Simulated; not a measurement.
# Calculated records

```
Tl4S3 (P2_1/c) as a reference phase
1.0
     7.97886    0.00000   -0.00315
     0.00000   13.08223    0.00000
    -1.87721    0.00000    7.81371
Tl S
16 12
Direct
  0.31721 0.22918 0.46004
  0.68279 0.72918 0.03996
  0.68279 0.77082 0.53996
  0.31721 0.27082 0.96004
  0.84075 0.19686 0.58408
  0.15925 0.69686 0.91592
  0.15925 0.80314 0.41592
  0.84075 0.30314 0.08408
  0.89735 0.45169 0.71774
  0.10265 0.95169 0.78226
  0.10265 0.54831 0.28226
  0.89735 0.04831 0.21774
  0.54578 0.49923 0.27937
  0.45422 0.99923 0.22063
  0.45422 0.50077 0.72063
  0.54578 0.00077 0.77937
  0.06853 0.14969 0.93037
  0.93147 0.64969 0.56963
  0.93147 0.85031 0.06963
  0.06853 0.35031 0.43037
  0.52525 0.25507 0.75778
  0.47475 0.75507 0.74222
  0.47475 0.74493 0.24222
  0.52525 0.24493 0.25778
  0.23734 0.03907 0.46239
  0.76266 0.53907 0.03761
  0.76266 0.96093 0.53761
  0.23734 0.46093 0.96239
# method: plane-wave PAW DFT, r2SCAN; relaxation of a reference phase for chemical potentials; PAW set soft_1
# program: unnamed code
# settings: cutoff 500 eV, 4×2×4 k-mesh, smearing width 0.01 eV, PAW set soft 1
# cost: 1 run, 7.8 min in all on 4 threads of Intel Xeon Platinum 8488C (Sapphire Rapids), shared host (the runs of this entry)
# formation energy from Tl (hcp) and S (Pnnm): -0.384 eV/atom
# volume per atom, start and end: 29.03 and 29.13 Å³
# cell vectors at the end, lengths: 7.979, 13.082, 8.036 Å
```

[Logs are printed without paths, hosts, clocks, repeated set-up lines and the standing remarks that a program may print on its own settings, such as how far it seeks lower states.]

[Hosts, paths, dates, database ids (printed as entryN), source tags and the programs' standing remarks are cut or masked in the printed files.]
